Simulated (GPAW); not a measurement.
**CdTe (P6_3mc): G0W0 with GPAW, start to end**

Aim: the G0W0 gap of CdTe (P6_3mc) on LDA, step by step.

Calculated with GPAW 26.7.0; LDA and many-body steps on it, plane waves.

## Step 1: Set-up

It takes space group P6_3mc (No. 186, hexagonal). Conventional cell: a = 4.633 Å, b = 4.633 Å, c = 7.602 Å, α = 90.00°, β = 90.00°, γ = 120.00°. Nearest to Cd lie 4 Te at 2.84 to 2.85 Å. Nearest to Te lie 4 Cd at 2.84 to 2.85 Å. Farther neighbours and most contacts between anions are not listed.

Structure file:

```cif
data_structure
_symmetry_space_group_name_H-M 'P6_3mc'
_symmetry_Int_Tables_number 186
_cell_length_a 4.6333
_cell_length_b 4.6333
_cell_length_c 7.6024
_cell_angle_alpha 90.000
_cell_angle_beta 90.000
_cell_angle_gamma 120.000
_cell_volume 141.34
loop_
_atom_site_label
_atom_site_type_symbol
_atom_site_symmetry_multiplicity
_atom_site_Wyckoff_symbol
_atom_site_fract_x
_atom_site_fract_y
_atom_site_fract_z
_atom_site_occupancy
Cd1 Cd 2 b 0.33333 0.66667 0.00036 1
Te1 Te 2 b 0.33333 0.66667 0.37464 1
```

The cell and positions are those that the Materials Project relaxed with its own functionals (PBE, PBE+U or r2SCAN), kept fixed. This is not the form that CdTe usually takes at ambient conditions. Spin-orbit coupling is left out unless a step names it.

## Step 2: Ground state

This step: GPAW 26.7.0; DFT, LDA, plane waves, PAW.

The ground-state density comes first.

File run.py:

```python
import json
import numpy as np
from gpaw.mpi import world
from ase import Atoms
from gpaw import GPAW, PW, FermiDirac

atoms = Atoms(['Cd', 'Cd', 'Te', 'Te'],
    cell=[[4.6332671542, 0.0000000000, 0.0000000000],
      [-2.3166335771, 4.0125270580, 0.0000000000],
      [0.0000000000, 0.0000000000, 7.6024321800]],
    scaled_positions=[[0.3333333333, 0.6666666667, 0.0003645600],
      [0.6666666667, 0.3333333333, 0.5003645600],
      [0.3333333333, 0.6666666667, 0.3746354400],
      [0.6666666667, 0.3333333333, 0.8746354400]],
    pbc=(True, True, True))
calc = GPAW(mode=PW(450),
    xc='LDA',
    kpts={'size': (6, 6, 4), 'gamma': True},
    occupations=FermiDirac(0.001),
    nbands=-8,
    convergence={'density': 1e-6, 'bands': -3},
    maxiter=100,
    txt='gs.txt')
atoms.calc = calc
res = {'energy': atoms.get_potential_energy()}
kpts = calc.get_ibz_k_points()
res['kpts'] = kpts
res['eigenvalues'] = [calc.get_eigenvalues(kpt=k) for k in range(len(kpts))]
res['n_electrons'] = calc.get_number_of_electrons()
calc.write('gs.gpw')

if world.rank == 0:
    with open('result.json', 'w') as f:
        json.dump(res, f, default=lambda x: x.tolist())
```

The run is started by

```sh
> mpirun -n 4 gpaw python run.py
```

Numbers of over 12 decimals in the logs are rounded to 6 here.

The log of the run:

```text
__  _  _
 | _ |_)|_||  |
 |__||  | ||/\| - 26.7.0

Input parameters:
  mode=PW(ecut=450.000000),
  convergence={'density': 1e-06, 'bands': -3},
  kpts=MonkhorstPack(size=(6, 6, 4), gamma=True),
  maxiter=100,
  nbands=-8,
  occupations=Occupations(name='fermi-dirac', width=0.001, fixmagmom=False),
  xc=XC(name='LDA')
  [... matrices ...]
Diagonalizing LCAO Hamiltonian
Converting LCAO to pw mode

             Te

        Te   Cd

        Cd

Atoms  # Å, Bohr magnetons
|   | symbol |         x |        y |        z |    initial magnetic moments |
| 0 |     Cd | -0.000000 | 2.675018 | 0.002772 | ( 0.0000,  0.0000,  0.0000) |
| 1 |     Cd |  2.316634 | 1.337509 | 3.803988 | ( 0.0000,  0.0000,  0.0000) |
| 2 |     Te | -0.000000 | 2.675018 | 2.848141 | ( 0.0000,  0.0000,  0.0000) |
| 3 |     Te |  2.316634 | 1.337509 | 6.649357 | ( 0.0000,  0.0000,  0.0000) |

Unit cell  # Å
| periodic |         x |        y |        z |  lengths |     angles |
|      yes |  4.633267 | 0.000000 | 0.000000 | 4.633267 |  90.000000 |
|      yes | -2.316634 | 4.012527 | 0.000000 | 4.633267 |  90.000000 |
|      yes |  0.000000 | 0.000000 | 7.602432 | 7.602432 | 120.000000 |

Number of symmetries: 6
Symmetry operations  # r_c * U_cc + t_c -> r_c
|   | kind |            matrix            |
| 0 |  σ   |  1, 1, 0,  0,-1, 0,  0, 0, 1 |
| 1 |  E   |  1, 0, 0,  0, 1, 0,  0, 0, 1 |
| 2 |  C3  |  0, 1, 0, -1,-1, 0,  0, 0, 1 |
| 3 |  σ   |  0,-1, 0, -1, 0, 0,  0, 0, 1 |
| 4 |  σ   | -1, 0, 0,  1, 1, 0,  0, 0, 1 |
| 5 |  C3  | -1,-1, 0,  1, 0, 0,  0, 0, 1 |

BZ-sampling:
  Number of BZ points: 144
  Number of IBZ points: 24

  Monkhorst-Pack size: [6, 6, 4]
  Monkhorst-Pack shift: [0.083333, 0.083333, 0.125]

K-points  # in reciprocal-cell coordinates
|     |                                coordinates |     weight |
|   0 | (  0.00000000,   0.00000000,   0.00000000) | 0.00694444 |
|   1 | (  0.00000000,   0.00000000,   0.25000000) | 0.01388889 |
|   2 | (  0.00000000,   0.00000000,   0.50000000) | 0.00694444 |
|   3 | (  0.16666667,   0.00000000,  -0.25000000) | 0.04166667 |
|   4 | (  0.16666667,   0.00000000,   0.00000000) | 0.04166667 |
|   5 | (  0.16666667,   0.00000000,   0.25000000) | 0.04166667 |
|   6 | (  0.16666667,   0.00000000,   0.50000000) | 0.04166667 |
|   7 | (  0.33333333,  -0.16666667,   0.00000000) | 0.04166667 |
|   8 | (  0.33333333,  -0.16666667,   0.25000000) | 0.08333333 |
|   9 | (  0.33333333,  -0.16666667,   0.50000000) | 0.04166667 |
| ... |                                            |            |
|  23 | (  0.50000000,   0.50000000,   0.50000000) | 0.02083333 |

Plane wave coefficients: 3114
Cutoff: 450.000000 eV

Spin-components: 1 (collinear spins)
Bands:           26
Projectors:      22
Spin-degeneracy: 2
Datatype:        complex128

  Storage: CPU
  Wave functions: 30_221_568 bytes (7_555_392 per core)
  Projectors: 27_896_832 bytes (6_974_208 per core)
  [... matrices ...]
Parallelization:
  kpt:    4
  domain: 1
  band:   1

Density:
  Valence electrons: 36.0
  Components: 1
  Grid points: [24 24 40]
  Charge: 0.0  # |e|

Potential:
  Grid points: [24 24 40]

species:
  Cd:
    name:    Cadmium
    Z:       48.0
    valence: 12
    core:    36
    charge:  0.0  # [|e|]
    compensation charges:
      type: gauss
      rc: 0.38  # [Å]
      lmax: 2
    cutoffs:
      filter: 2.12  # [Å]
      core: 2.62  # [Å]
    projectors
    | kind |    occ | energy [eV] | rcut [Å] |
    |   5s |  2.000 |      -5.950 |    1.191 |
    |   5p |  0.000 |      -1.328 |    1.228 |
    |   4d | 10.000 |     -11.904 |    1.164 |
    |    s |        |      21.261 |    1.191 |
    |    p |        |      25.883 |    1.228 |
    |    d |        |      15.307 |    1.164 |

    Using partial waves for Cd as LCAO basis

  Te:
    name:    Tellurium
    Z:       52.0
    valence: 6
    core:    46
    charge:  0.0  # [|e|]
    compensation charges:
      type: gauss
      rc: 0.36  # [Å]
      lmax: 2
    cutoffs:
      filter: 2.09  # [Å]
      core: 3.17  # [Å]
    projectors
    | kind |    occ | energy [eV] | rcut [Å] |
    |   5s |  2.000 |     -15.337 |    1.180 |
    |   5p |  4.000 |      -6.113 |    1.196 |
    |    s |        |      11.875 |    1.180 |
    |    p |        |      21.098 |    1.196 |
    |    d |        |       0.000 |    1.238 |

    Using partial waves for Te as LCAO basis

Reference energy: -673346.925590  # eV

eigensolver:
  PPCG
  Converge bands: -3
  niter=2

density mixing:
  MSR1-Mixer
  Pratt-step length: 0.05
  Maximum mixing coefficient: 0.75
  Old densities: 10
  SVD Regularization: 0.005
  Good broyden scale: 1.0
  Trust region scale: 1.0
  Backstep threshold: 4.0
  History deletion threshold: 6.0
  Fourier metric: weight=20.0, sigma=0.015

occupation numbers:
  Fermi-Dirac:
    width: 0.0010  # eV

poisson solver:
  ecut: 3600.000000  # eV

xc functional:
  name: None

Initialization done in: 2.171 s

convergence criteria:
- Maximum integral of absolute [dens]ity change: 1e-06 electrons / valence electron
- Maximum [total energy] change in last 3 cyles: 0.0005 eV / valence electron
- Maximum integral of absolute [eigenst]ate change: 4e-08 eV^2 / valence electron
maximum number of iterations: 100

SCF iterations
|iter     |     time |      energy | eigst |  dens |
|iter:   1|  |  -12.938066 | +0.32 |       |
|iter:   2|  |  -12.848610 | -1.13 | -1.28 |
|iter:   3|  |  -12.491205 | -1.35 | -1.32 |
|iter:   4|  |  -12.477469 | -3.03 | -1.77 |
|iter:   5|  |  -12.475039c| -3.54 | -2.25 |
|iter:   6|  |  -12.475035c| -5.09 | -2.90 |
|iter:   7|  |  -12.475037c| -6.46 | -3.50 |
|iter:   8|  |  -12.475037c| -7.48c| -4.36 |
|iter:   9|  |  -12.475037c| -8.14c| -5.22 |
|iter:  10|  |  -12.475037c| -8.64c| -5.87 |
|iter:  11|  |  -12.475037c| -8.86c| -6.26c|

Converged in 11 steps
SCF loop duration: 5.407 s (0.492 s/step)
Energy contributions relative to reference atoms: (reference = -673346.925590)
  [... matrices ...]
Energy contributions:
  Kinetic:          24.332088
  Coulomb:         -23.037604
  Zero:              0.493325
  External:          0.000000
  Xc:              -14.262846
  Entropy:          -0.000000
  Spinorbit:         0.000000
  ----------------------------
  Free energy:     -12.475037
  Extrapolated:    -12.475037

dipole moment: (-0.000078, -0.000135, -20.000407)  # |e|*Ang

Fermi level: 3.242
Eigenvalues  # (at kpt = [0.000, 0.000, 0.000])
| band index |      eig [eV] | occ [0-2] |
|          0 |        -8.022 |     2.000 |
|        ... |               |           |
|         10 |        -4.809 |     2.000 |
|         11 |        -4.516 |     2.000 |
|         12 |        -1.266 |     2.000 |
|         13 |         2.297 |     2.000 |
|         14 |         2.297 |     2.000 |
|         15 |         2.980 |     2.000 |
|         16 |         3.055 |     2.000 |
|         17 |         3.055 |     2.000 |
|         18 |         3.489 |     0.000 |
|         19 |         4.496 |     0.000 |
|         20 |         7.516 |     0.000 |
|         21 |         7.516 |     0.000 |
|         22 |         7.728 |     0.000 |
|         23 |         8.684 |     0.000 |
|         24 |         8.684 |     0.000 |
|         25 |        10.328 |     0.000 |

Gap: 0.434 eV
Transition (v -> c):
  (s=0, k=0, n=17, [0.00, 0.00, 0.00]) -> (s=0, k=0, n=18, [0.00, 0.00, 0.00])
No difference between direct/indirect transitions
# Writing to gs.gpw (mode='')
  [... matrices ...]
```

Run time: 9.2 s. Hardware: 4 MPI ranks of Intel Xeon Platinum 8488C (Sapphire Rapids), shared host; peak memory 0.8 GiB; 36 s of CPU time.

This step gave:

```
total energy               : -12.48 eV
gap                        : 0.4341 eV
k of the valence top       : 0, 0, 0
k of the conduction bottom : 0, 0, 0
least direct gap           : 0.4341 eV
```

The gap is direct, at Γ.

## Step 3: Bands along the symmetry lines

Levels along a band path, at the cheap level, show where the edges lie and whether the meshes to come will hold them.

File run.py:

```python
import json
import numpy as np
from gpaw.mpi import world
from gpaw import GPAW

path = [[0.000000, 0.000000, 0.000000],
    [0.062500, 0.000000, 0.000000],
    [0.125000, 0.000000, 0.000000],
    [0.187500, 0.000000, 0.000000],
    [0.250000, 0.000000, 0.000000],
    [0.312500, 0.000000, 0.000000],
    [0.375000, 0.000000, 0.000000],
    [0.437500, 0.000000, 0.000000],
    [0.500000, 0.000000, 0.000000],
    [0.479167, 0.041667, 0.000000],
    [0.458333, 0.083333, 0.000000],
    [0.437500, 0.125000, 0.000000],
    [0.416667, 0.166667, 0.000000],
    [0.395833, 0.208333, 0.000000],
    [0.375000, 0.250000, 0.000000],
    [0.354167, 0.291667, 0.000000],
    [0.333333, 0.333333, 0.000000],
    [0.291667, 0.291667, 0.000000],
    [0.250000, 0.250000, 0.000000],
    [0.208333, 0.208333, 0.000000],
    [0.166667, 0.166667, 0.000000],
    [0.125000, 0.125000, 0.000000],
    [0.083333, 0.083333, 0.000000],
    [0.041667, 0.041667, 0.000000],
    [0.000000, 0.000000, 0.000000],
    [0.000000, 0.000000, 0.062500],
    [0.000000, 0.000000, 0.125000],
    [0.000000, 0.000000, 0.187500],
    [0.000000, 0.000000, 0.250000],
    [0.000000, 0.000000, 0.312500],
    [0.000000, 0.000000, 0.375000],
    [0.000000, 0.000000, 0.437500],
    [0.000000, 0.000000, 0.500000],
    [0.062500, 0.000000, 0.500000],
    [0.125000, 0.000000, 0.500000],
    [0.187500, 0.000000, 0.500000],
    [0.250000, 0.000000, 0.500000],
    [0.312500, 0.000000, 0.500000],
    [0.375000, 0.000000, 0.500000],
    [0.437500, 0.000000, 0.500000],
    [0.500000, 0.000000, 0.500000],
    [0.479167, 0.041667, 0.500000],
    [0.458333, 0.083333, 0.500000],
    [0.437500, 0.125000, 0.500000],
    [0.416667, 0.166667, 0.500000],
    [0.395833, 0.208333, 0.500000],
    [0.375000, 0.250000, 0.500000],
    [0.354167, 0.291667, 0.500000],
    [0.333333, 0.333333, 0.500000],
    [0.291667, 0.291667, 0.500000],
    [0.250000, 0.250000, 0.500000],
    [0.208333, 0.208333, 0.500000],
    [0.166667, 0.166667, 0.500000],
    [0.125000, 0.125000, 0.500000],
    [0.083333, 0.083333, 0.500000],
    [0.041667, 0.041667, 0.500000],
    [0.000000, 0.000000, 0.500000],
    [0.500000, 0.000000, 0.500000],
    [0.500000, 0.000000, 0.437500],
    [0.500000, 0.000000, 0.375000],
    [0.500000, 0.000000, 0.312500],
    [0.500000, 0.000000, 0.250000],
    [0.500000, 0.000000, 0.187500],
    [0.500000, 0.000000, 0.125000],
    [0.500000, 0.000000, 0.062500],
    [0.500000, -0.000000, 0.000000],
    [0.333333, 0.333333, 0.500000],
    [0.333333, 0.333333, 0.437500],
    [0.333333, 0.333333, 0.375000],
    [0.333333, 0.333333, 0.312500],
    [0.333333, 0.333333, 0.250000],
    [0.333333, 0.333333, 0.187500],
    [0.333333, 0.333333, 0.125000],
    [0.333333, 0.333333, 0.062500],
    [0.333333, 0.333333, 0.000000]]
calc = GPAW('gs.gpw').fixed_density(kpts=path,
    symmetry='off',
    nbands=28,
    convergence={'bands': 24},
    txt='bands.txt')
res = {}
kpts = calc.get_ibz_k_points()
res['kpts'] = kpts
res['eigenvalues'] = [calc.get_eigenvalues(kpt=k) for k in range(len(kpts))]
res['n_electrons'] = calc.get_number_of_electrons()

if world.rank == 0:
    with open('result.json', 'w') as f:
        json.dump(res, f, default=lambda x: x.tolist())
```

The run is started by

```sh
> mpirun -n 4 gpaw python run.py
```

The log of the run:

```text
Diagonalizing LCAO Hamiltonian
Converting LCAO to pw mode
convergence criteria:
- Maximum integral of absolute [eigenst]ate change: 4e-08 eV^2 / valence electron
maximum number of iterations: 100

SCF iterations
|iter     |     time |      energy | eigst |  dens |
|iter:   1|  |             | +0.42 |       |
|iter:   2|  |             | -1.01 |       |
|iter:   3|  |             | -2.19 |       |
[...]
|iter:   7|  |             | -6.28 |       |
|iter:   8|  |             | -7.19 |       |
|iter:   9|  |             | -7.91c|       |
SCF steps: 9
  __  _  _
 | _ |_)|_||  |
 |__||  | ||/\| - 26.7.0

Input parameters:
  mode=PW(ecut=450.000000),
  convergence={'bands': 24},
  gpts=array([24, 24, 40]),
  kpts=KPoints(kpts=array([[ 0.      ,  0.      ,  0.      ],
         [ 0.0625  ,  0.      ,  0.      ],
         [ 0.125   ,  0.      ,  0.      ],
         [ 0.1875  ,  0.      ,  0.      ],
[...]
[ 0.479167,  0.041667,  0.      ],
         [ 0.458333,  0.083333,  0.      ],
[...]
[ 0.416667,  0.166667,  0.      ],
[...]
[ 0.5     ,  0.      ,  0.0625  ],
         [ 0.5     , -0.      ,  0.      ],
[...]
[ 0.333333,  0.333333,  0.125   ],
         [ 0.333333,  0.333333,  0.0625  ],
         [ 0.333333,  0.333333,  0.      ]])),
  maxiter=100,
  nbands=28,
  occupations=Occupations(name='fermi-dirac', width=0.001, fixmagmom=False),
  parallel={},
  symmetry=Symmetry(point_group=False, time_reversal=False),
  xc=XC(name='LDA')
```

It took 19 s on 4 MPI ranks; peak memory 0.96 GiB.

This step gave:

```yaml
gap: 0.4341 eV
k_of_the_valence_top: 0, 0, 0
k_of_the_conduction_bottom: 0, 0, 0
least_direct_gap: 0.4341 eV
```

The gap is 0.434 eV, as in the run before at this level.

Electronic bands along the path, in eV, zero at the top of the highest filled band:

```tsv
point	band 15	band 16	band 17	band 18	band 19	band 20	band 21	band 22
Γ	-0.76	-0.08	0.00	0.00	0.43	1.44	4.46	4.46
halfway	-2.23	-1.33	-0.56	-0.39	2.12	2.55	4.25	4.73
M	-2.60	-1.78	-1.37	-0.75	2.34	2.46	4.00	5.12
halfway	-2.61	-2.12	-1.49	-1.28	3.18	3.26	3.64	5.30
K	-2.90	-1.87	-1.87	-1.69	3.29	3.92	3.92	6.22
halfway	-2.44	-1.69	-0.73	-0.67	2.52	3.18	4.08	4.38
Γ	-0.76	-0.08	0.00	0.00	0.43	1.44	4.46	4.46
halfway	-0.66	-0.66	-0.13	-0.13	1.47	1.56	4.43	4.58
A	-0.41	-0.41	-0.41	-0.41	1.79	1.79	4.92	4.92
halfway	-1.41	-1.41	-0.91	-0.91	2.59	2.59	4.12	4.12
L	-1.38	-1.38	-1.32	-1.32	2.09	2.09	3.74	3.74
halfway	-1.96	-1.96	-1.18	-1.18	2.53	2.53	4.28	4.28
H	-2.37	-2.37	-1.12	-1.12	2.73	2.73	4.91	4.91
halfway	-1.41	-1.41	-1.24	-1.24	2.93	2.93	4.14	4.14
A	-0.41	-0.41	-0.41	-0.41	1.79	1.79	4.92	4.92
jump to L	-1.38	-1.38	-1.32	-1.32	2.09	2.09	3.74	3.74
halfway	-2.17	-1.65	-1.16	-0.93	2.02	2.38	4.17	4.30
M	-2.60	-1.78	-1.37	-0.75	2.34	2.46	4.00	5.12
jump to H	-2.37	-2.37	-1.12	-1.12	2.73	2.73	4.91	4.91
halfway	-2.76	-1.91	-1.51	-1.51	3.32	3.32	3.76	5.54
K	-2.90	-1.87	-1.87	-1.69	3.29	3.92	3.92	6.22
```

## Step 4: Empty states on the mesh, 3×3×2 mesh, 917 bands

The sums over transitions need many empty states on a uniform mesh; this step solves for them.

File run.py:

```python
import json
import numpy as np
from gpaw.mpi import world
from gpaw import GPAW

calc = GPAW('gs.gpw').fixed_density(kpts={'size': (3, 3, 2), 'gamma': True},
    parallel={'domain': 1, 'band': 1},
    txt='nscf.txt')
calc.diagonalize_full_hamiltonian(nbands=917)
calc.write('full.gpw', mode='all')
res = {}
kpts = calc.get_ibz_k_points()
res['kpts'] = kpts
res['eigenvalues'] = [calc.get_eigenvalues(kpt=k) for k in range(len(kpts))]
res['n_electrons'] = calc.get_number_of_electrons()

if world.rank == 0:
    with open('result.json', 'w') as f:
        json.dump(res, f, default=lambda x: x.tolist())
```

The run is started by

```sh
> mpirun -n 4 gpaw python run.py
```

The log of the run:

```text
Diagonalizing LCAO Hamiltonian
Converting LCAO to pw mode
convergence criteria:
- Maximum integral of absolute [eigenst]ate change: 4e-08 eV^2 / valence electron
maximum number of iterations: 100

SCF iterations
|iter     |     time |      energy | eigst |  dens |
|iter:   1|  |             | +0.30 |       |
|iter:   2|  |             | -1.30 |       |
|iter:   3|  |             | -2.39 |       |
[...]
|iter:   7|  |             | -5.82 |       |
|iter:   8|  |             | -6.71 |       |
|iter:   9|  |             | -7.50c|       |
SCF steps: 9
  __  _  _
 | _ |_)|_||  |
 |__||  | ||/\| - 26.7.0

Input parameters:
  mode=PW(ecut=450.000000),
  convergence={'density': 1e-06, 'bands': -3},
  gpts=array([24, 24, 40]),
  kpts=MonkhorstPack(size=(3, 3, 2), gamma=True),
  maxiter=100,
  nbands=26,
  occupations=Occupations(name='fermi-dirac', width=0.001, fixmagmom=False),
  parallel={'domain': 1, 'band': 1},
  xc=XC(name='LDA')
Matrix size: 3027x3027
# Writing to full.gpw (mode='all')
  [... matrices ...]

timing:  # [seconds]
  Total: 37.677  # ━━━━━━━━━━━━━━━━━━━━━━━━━━━━━━━━━━━━━━━━━━━━━━━━━━━━━━━━━━
```

It took 43 s on 4 MPI ranks; peak memory 3.3 GiB; 2.9 min of CPU time.

This step gave:

```yaml
gap: 0.4341 eV
k_of_the_valence_top: 0, 0, 0
k_of_the_conduction_bottom: 0, 0, 0
least_direct_gap: 0.4341 eV
k_points_computed: 6
lowest_point_of_the_top_converged_band_above_the_valence_top: 188.7264 eV
```

On this mesh the gap is 0.434 eV.

(Part 1 of 2 ends here.)

[Paths, hosts, dates, memory and timing lines, banners, echoed tables and standing remarks are left out of the program output.]

[Logs are printed without paths, hosts, clocks, repeated set-up lines and the standing remarks that a program may print on its own settings, such as how far it seeks lower states.]

[Runs of the session that timed out or met a known fault of the program may be left out.]

[Hosts, paths, dates, database ids (printed as entryN), source tags and the programs' standing remarks are cut or masked in the printed files.]
